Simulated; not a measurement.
# The (110) face of fcc Sr (8-atom slab): surface electronic structure

Aim: the bands that angle-resolved photoemission would see on the (110) face of fcc Sr (8-atom slab), and the vacuum level.

Program: an electronic-structure code. Level of theory: DFT, PBEsol, plane-wave PAW, default files, scalar-relativistic. Results are calculated unless marked as measured.

This is a report of a sequence of runs, with most program output left out.

### 1. Starting point

The cell holds 8 atoms: 8 Sr. Its edges and angles: a = 6.085 Å, b = 4.303 Å, c = 28.059 Å, α = 90.0°, β = 90.0°, γ = 90.0°. It derives from Sr. How the cell was made: stoichiometric; both faces alike. Regions: L1, 1 atom (1 Sr); L2, 1 atom (1 Sr); L3, 1 atom (1 Sr); mid, 2 atoms (2 Sr); rest, 3 atoms (3 Sr). Vacuum lies along c.

As a file:

```cif
data_structure
_symmetry_space_group_name_H-M 'P 1'
_symmetry_Int_Tables_number 1
_cell_length_a 6.0847
_cell_length_b 4.3025
_cell_length_c 28.0589
_cell_angle_alpha 90.000
_cell_angle_beta 90.000
_cell_angle_gamma 90.000
_cell_volume 734.57
loop_
_atom_site_label
_atom_site_type_symbol
_atom_site_fract_x
_atom_site_fract_y
_atom_site_fract_z
_atom_site_occupancy
Sr1 Sr 0.00000 0.00000 0.76834 1
Sr2 Sr 0.50000 0.50000 0.69167 1
Sr3 Sr 0.00000 0.00000 0.61500 1
Sr4 Sr 0.50000 0.50000 0.53833 1
Sr5 Sr 0.00000 0.00000 0.46167 1
Sr6 Sr 0.50000 0.50000 0.38500 1
Sr7 Sr 0.00000 0.00000 0.30833 1
Sr8 Sr 0.50000 0.50000 0.23166 1
```

### 2. Relaxation

The cut or typed positions aren't at rest, and spectra shift with geometry, so the relaxation comes first. 2 atoms are held to stand for the bulk.

The input, input.yaml:

```yaml
crystal:
  lattice:
    - [6.0847, 0.0, 0.0]
    - [0.0, 4.3025326315, 0.0]
    - [0.0, 0.0, 28.0588642102]
  atoms:
    - { symbol: Sr, position: [1.0, 0.0, 0.768344151] }
    - { symbol: Sr, position: [0.5, 0.5, 0.691674394] }
    - { symbol: Sr, position: [1.0, 0.0, 0.615004636] }
    - { symbol: Sr, position: [0.5, 0.5, 0.538334879] }
    - { symbol: Sr, position: [1.0, 0.0, 0.461665121] }
    - { symbol: Sr, position: [0.5, 0.5, 0.384995364] }
    - { symbol: Sr, position: [1.0, 0.0, 0.308325606] }
    - { symbol: Sr, position: [0.5, 0.5, 0.231655849] }
kpoints:
  mp_grid: { grid: [6, 8, 1] }
scf:
  occupations: { method: fermi_dirac, width: 0.05 }
  n_extra_bands: 8
hamiltonian:
  xc: pbesol
  pseudopotentials: { kind: paw }
output:
  forces: true
  write_potential: true
  volumetric_format: []
relax:
  f_tol: 0.03
  max_steps: 45
  constraints: [{ sites: [3, 4] }]
```

On the command line:

```sh
$ dft run input.yaml --threads 4 --pin off --max-ram 10240MiB --backend cpu --events-out ev --progress --plain --runs-dir out
```

The job ended after 34 s (4 threads of Intel Xeon Platinum 8488C (Sapphire Rapids), shared host; peak memory 1.5 GiB; 2.2 min of CPU time).

Relaxation path:

```tsv
step	energy less that of the first step (eV)	largest force component (eV/Å)
1	0.0000	0.1586
2	-0.0356	0.1107
3	-0.0573	0.0347
4	-0.0579	0.0090
```

The run keeps the 8 symmetry operations that it works with, so distortions that break them were not tested.

The atoms that moved most (Å):

```tsv
atom	dx	dy	dz	length
Sr8	0.000	0.000	0.322	0.322
Sr1	0.000	0.000	-0.322	0.322
Sr7	0.000	0.000	0.194	0.194
Sr2	0.000	0.000	-0.194	0.194
Sr6	0.000	0.000	0.095	0.095
Sr3	0.000	0.000	-0.095	0.095
```

This step gave:

```yaml
free_energy: -27936.2474 eV
energy_at_zero_smearing: -27936.1998 eV
smearing_term_ts: 0.09504 eV
fermi_energy: 2.031 eV
symmetry_operations: 8
work_function_upper_face: 2.591 eV
work_function_lower_face: 2.591 eV
```

The relaxation ends 7.2 meV an atom lower, with a largest force component of 0.0090 eV/Å on the free atoms.

### 3. Bands by layer

The main run: bands along the zone's path, each state's share in the top and middle regions, the DOS and the planar potential.

The input, input.yaml:

```yaml
crystal:
  lattice:
    - [6.0847, 0.0, 0.0]
    - [0.0, 4.3025326315, 0.0]
    - [0.0, 0.0, 28.0588642102]
  atoms:
    - { symbol: Sr, position: [1.0, 0.0, 0.7568563215] }
    - { symbol: Sr, position: [0.5, 0.5, 0.6847598278] }
    - { symbol: Sr, position: [1.0, 0.0, 0.6116312533] }
    - { symbol: Sr, position: [0.5, 0.5, 0.538334879] }
    - { symbol: Sr, position: [1.0, 0.0, 0.461665121] }
    - { symbol: Sr, position: [0.5, 0.5, 0.3883687467] }
    - { symbol: Sr, position: [1.0, 0.0, 0.3152401722] }
    - { symbol: Sr, position: [0.5, 0.5, 0.2431436785] }
kpoints:
  mp_grid: { grid: [6, 10, 1] }
scf:
  occupations: { method: fermi_dirac, width: 0.05 }
  n_extra_bands: 24
hamiltonian:
  xc: pbesol
  pseudopotentials: { kind: paw }
output:
  forces: true
  write_potential: true
  volumetric_format: []
  efg: { contact_densities: true }
  dos:
    projected: true
    de: 0.05
    e_range: [-30, 12]
    method: { smearing: { sigma: 0.15, scheme: gaussian } }
  eigenstates:
    kpoints:
      - [0.5, 0.0, 0.0]
      - [0.45, 0.0, 0.0]
      - [0.4, 0.0, 0.0]
      - [0.35, 0.0, 0.0]
      - [0.3, 0.0, 0.0]
      - [0.25, 0.0, 0.0]
      # [... 40 more points ...]
      - [0.5, 0.07142857, 0.0]
      - [0.5, 0.03571429, 0.0]
    e_range: [-8.0, 4.0]
    unfold:
      supercell_matrix: [[1, 0, 0], [0, 1, 0], [0, 0, 1]]
      layers:
        axis: 3
        edges: [0.100586, 0.351804, 0.391339, 0.608661, 0.648195, 0.899414]
```

Elapsed: 39 s, on 4 threads; peak memory 2.2 GiB; 2.5 min of CPU time.

Numbers from this step:

```
free energy                                    : -27936.2459 eV
energy at zero smearing                        : -27936.1975 eV
smearing term TS                               : 0.09666 eV
Fermi energy                                   : 2.029 eV
zero of energy                                 : Fermi level
share of occupied states in no projected shell : 0.0551 of the occupied states in the window
DOS at the Fermi level                         : 11.46 states/eV/cell
work function, upper face                      : 2.600 eV
work function, lower face                      : 2.600 eV
```

A(k,E), total over k along the path and E. Zero: Fermi level.

Ten even steps from '0' (0.0 eV⁻¹) to '9' (19.4 eV⁻¹), each cell a mean:
```
953222233212222222345643223699
134322222332222133322222345311
333555554445556643322223444433
333233345678777776444556653333
222222222233222224667775222222
000012222211322222333321200000
001211111110123323222222221000
222110000001012333221123222222
221100000000110000000001232222
211000000010100000000000012333
110001110011000000000000000001
001110001110000000000000000000
000011111000000000000000000000
000000000000000000000000000000
000000000000000000000000000000
000000000000000000000000000000
000000000000000000000000000000
000000000000000000000000000000
000000000000000000000000000000
000000000000000000000000000000
000000000000000000000000000000
000000000000000000000000000000
```
Columns: k along the path (Å⁻¹) from 0 to 2.49; rows upwards: E (eV) from -7.7 to 2.13.

A(k,E), top over k along the path and E. Zero: Fermi level.

Ten even steps from '_' (0.00 eV⁻¹) to '@' (4.95 eV⁻¹), each cell a mean:
```
@@**--::------==--::..------------==++****##**==----++##@@@@
::--==--::::::::--==--::::::::::------::::::----++**++==::..
==++++**********++++++****++++==----::------------========--
------::::------==++##%%##%%%%%%%%##**++++++++**##**========
----------::::::::------::::::::--==++********++::::::------
________::::::----::....----::::::::--------::..::__________
____..::....____......____::::::::----::::::::::::::..______
::::::....____________..__..::--::::..........::::::::::..::
::::....________________....____________________..--::::::::
--....______________..__..__________________________..::----
__................__....____________________________________
______..............________________________________________
____________________________________________________________
____________________________________________________________
____________________________________________________________
____________________________________________________________
____________________________________________________________
____________________________________________________________
____________________________________________________________
____________________________________________________________
____________________________________________________________
____________________________________________________________
```
Columns: k along the path (Å⁻¹) from 0 to 2.49; rows upwards: E (eV) from -7.7 to 2.13.

A(k,E), middle over k along the path and E. Zero: Fermi level.

Ten even steps from '_' (0.0 eV⁻¹) to '@' (6.8 eV⁻¹), each cell a mean:
```
%%==::::::::::::::....::..__________..--==++--::....::++%%@@
__--==--::........::::..::--....--==--::........::--++--..__
--::::--======--------======##%%++==--::::..::::==++====----
------------====**##########**##**==------====****++--------
..::::::::::::::::::----::::::::::==**##%%%%%%++::..........
________......::::::::..--::......::--------::::::__________
____..::::......________..----------::........::::::::______
::::::..______________..__..--====------::::----....::::::::
::::::..________________......________________..----......::
::....______________..__....______________________..------::
::..______......______..________________________________..::
____....__________....______________________________________
________..........__________________________________________
____________________________________________________________
____________________________________________________________
____________________________________________________________
____________________________________________________________
____________________________________________________________
____________________________________________________________
____________________________________________________________
____________________________________________________________
____________________________________________________________
```
Columns: k along the path (Å⁻¹) from 0 to 2.49; rows upwards: E (eV) from -7.7 to 2.13.

Peaks of A(k,E) at the labelled points: for each region the eleven nearest the zero at most, each over 6 % of that point's highest, and the highest may be left out; weight and spread sum the levels within three half widths or 0.3 eV, so near peaks share levels. Peaks of the spectral function, the first 40 of 128 rows:

```tsv
point	weight on	E (eV)	A (1/eV)	weight near the peak	rms spread of levels (eV)
X	total	-2.06	13.31	4	0.144
X	total	-1.62	13.11	2	0
X	total	-1.22	13.01	2	0
X	total	0.1	13.12	2	0
X	total	0.42	13.52	2	0
X	total	0.76	13.68	4	0.127
X	total	1.02	14.2	6	0.192
X	total	1.24	13.8	4	0.108
X	total	1.86	18.66	10	0.116
X	total	1.94	20.64	10	0.116
X	total	2.02	20.77	12	0.153
X	top	-2.06	4.172	0.938	0.134
X	top	-1.62	4.179	0.643	0
X	top	-1.22	2.797	0.425	0
X	top	0.1	4.755	0.733	0
X	top	0.42	3.572	0.523	0
X	top	0.76	3.869	0.813	0.116
X	top	1.02	2.066	1.752	0.212
X	top	1.24	6.155	1.179	0.087
X	top	1.86	6.468	2.477	0.114
X	top	1.92	7.469	2.477	0.114
X	top	2.14	5.275	3.056	0.168
X	middle	-2.06	2.645	1.459	0.125
X	middle	-1.62	4.163	0.634	0
X	middle	-1.22	5.447	0.843	0
X	middle	0.1	2.115	0.306	0
X	middle	0.42	5.119	0.773	0
X	middle	0.76	4.166	1.74	0.12
X	middle	1.02	7.554	1.764	0.125
X	middle	1.86	4.463	3.682	0.105
X	middle	2.04	8.737	4.15	0.127
X	middle	2.14	14.21	4.15	0.127
Γ	total	-1.88	6.357	1	0
Γ	total	-1.06	6.51	1	0
Γ	total	-0.58	6.918	2	0.132
Γ	total	-0.28	10.4	3	0.139
Γ	total	0.2	13.44	3	0.082
Γ	total	0.38	8.134	3	0.082
Γ	total	0.74	14.55	7	0.1
Γ	total	0.84	19.39	7	0.1
```

The DOS has structure finer than the step of the table below, so its rows give means over 1 eV, whole bins alone (the curve runs from -21.2 to 1.93 eV). Peaks (eV: height): total -19.2: 39.8, -18.5: 114, 0.5: 20.8; Sr 4d* 0.5: 20.4; Sr 5s -0.9: 6.32; Sr 5p -1.7: 0.0572, -1.3: 0.0556; Sr 4p -19.2: 39.7, -18.5: 114.

* holds the states left over by the projection beside any projected weight of its own. The DOS by E, zero at the Fermi level; means over each step; values in states/eV/cell:

```tsv
E (eV)	total	Sr 4d*	Sr 5s	Sr 5p	Sr 4p
-20	0.0242	0	4.6e-5	0	0.0242
-19	29.2	0	0.0798	0	29.1
-18	18.8	0	0.0395	0	18.7
-17	0	0	0	0	0
-16	0	0	0	0	0
-15	0	0	0	0	0
-14	0	0	0	0	0
-13	0	0	0	0	0
-12	0	0	0	0	0
-11	0	0	0	0	0
-10	0	0	0	0	0
-9	0	0	0	0	0
-8	0	0	0	0	0
-7	0	0	0	0	0
-6	0	0	0	0	0
-5	0	0	0	0	0
-4	0.0689	8.8e-5	0.0685	2.4e-4	0
-3	1.67	0.0105	1.64	0.0169	0
-2	3.67	0.130	3.49	0.0458	0
-1	6.61	1.14	5.43	0.0407	0
0	12.2	9.91	2.31	0.00852	0
1	18.4	18.0	0.360	0.00328	0
```

Simulated valence spectra by photon energy, shown to 13 eV, since a deeper line would dwarf them at some energies; the 100 % can be that line's tail at the edge; this run's widths, added to any smearing of the DOS itself: Gaussian 0.15 eV, Lorentzian 0.1 eV plus 0.05 an eV of depth. Table of intensity by binding energy, zero at the Fermi level; values in % of the maximum within 13 eV:

```tsv
binding energy (eV)	21.2 eV	100 eV	1253.6 eV	1486.7 eV	9251.7 eV
-1	0.857	2.11	3.43	3.74	2.67
0	71.4	68.0	68.7	67.7	29.3
1	25.1	66.4	70.9	78.2	97.6
2	3.95	31.6	35.1	40.2	58.0
3	0.894	12.2	17.7	20.5	29.6
4	0.182	2.48	5.10	5.72	4.77
5	0.0944	2.09	4.83	5.39	3.57
6	0.0603	2.21	5.37	5.98	3.72
7	0.0421	2.48	6.20	6.91	4.19
8	0.0312	2.89	7.34	8.18	4.90
9	0.0240	3.46	8.88	9.89	5.89
10	0.0191	4.24	11.0	12.2	7.28
11	0.0155	5.34	14.0	15.6	9.26
12	-	6.95	18.4	20.6	12.2
```

Maxima picked by a test of local sharpness, so broad peaks and shoulders can be missing; peaks within 0.45 eV of a curve's cut are left out. Valence peaks, by row:

```tsv
photon energy (eV)	binding energy (eV)	height (% of the maximum within 13 eV)	main shell	its share (%)
21.2	0.1	100	Sr 4d*	99.3
100	19.1	1011	Sr 4p	99.97
100	0.15	100	Sr 4d*	71.72
1254	18.6	2363	Sr 4p	99.98
1254	0.15	100	Sr 4d*	71.62
1487	18.6	2651	Sr 4p	99.98
1487	0.8	84.65	Sr 5s	69.03
1487	0.15	100	Sr 4d*	67.31
9252	18.55	1631	Sr 4p	99.93
9252	0.9	100	Sr 5s	96.4
```

The planar mean, electrostatic potential oscillates, so the rows of the table below give means over windows of 2.05 Å about each position, cut where the curve ends. Its maxima inside the range that stand out by 2 % of the span (Å: eV): 7.9: -1.35, 9.9: -1.07, 12.0: -1.11, 14.0: -0.740, 16.1: -1.11, 18.1: -1.07, 20.2: -1.35. Its minima: 6.9: -8.19, 8.9: -7.77, 11.0: -7.86, 13.0: -7.85, 15.1: -7.85, 17.1: -7.86, 19.1: -7.77, 21.2: -8.19.

From the Fermi level. Table of planar mean, electrostatic potential by z; means over each step:

z (Å), planar mean, electrostatic potential (eV) and a bar from the least value:
```
     1.02       2.60 ##############################
     3.07       2.56 ##############################
     5.12       1.40 #########################
     7.17      -4.35 
     9.22      -4.11 #
    11.28      -4.15 #
    13.32      -3.98 ##
    15.37      -4.11 #
    17.42      -4.13 #
    19.47      -4.20 #
    21.52      -3.81 ##
    23.57       2.18 ############################
    25.62       2.59 ##############################
    27.67       2.60 ##############################
```

The spectra weight each projected shell by its atomic cross section (Dirac–Hartree–Slater) and angular factor, for linear light with the analyser at 54.7° from the polarisation. Broadening, on top of any smearing of the DOS itself: a Gaussian of 0.15 eV and a Lorentzian of 0.1 eV plus 0.05 times the binding energy (full widths), Fermi edge at 77 K. Each atom is damped by exp[−depth/(λ cos θ)], θ = 75° from the normal, λ from the universal curve. Curves are cut 10 eV under the photon energy, above any shell that the free atom's threshold puts out of reach, or at the lower edge of the window: 11.2 eV at 21.2 eV, 21.2 eV at 100 eV, 21.2 eV at 1253.6 eV, 21.2 eV at 1486.7 eV and 21.2 eV at 9251.7 eV. A star in tables and legends marks shells that hold the states left over by the projection (5.5 % of the filled ones), a stand-in for orbitals that the files don't project on. Dipole terms alone, which is rough above 3 keV; no background, satellites or final-state effects.

How the area divides among the shells (%):

```tsv
shell	21.2 eV	100 eV	1253.6 eV	1486.7 eV	9251.7 eV
Sr 5s	4.1	5.0	2.2	2.3	6.2
Sr 4p	0.0	92.3	96.6	96.7	93.6
Sr 4d*	95.8	2.8	1.2	1.0	0.1
```

(Part 1 of 2 ends here.)

[Logs are printed without paths, hosts, clocks, repeated set-up lines and the standing remarks that a program may print on its own settings, such as how far it seeks lower states.]

[Hosts, paths, dates, database ids (printed as entryN), source tags and the programs' standing remarks are cut or masked in the printed files.]

[Maps of the electrostatic potential energy from the program leave out the sawtooth potential of an applied field or a dipole correction, so their vacuum need not be flat; work functions include it.]
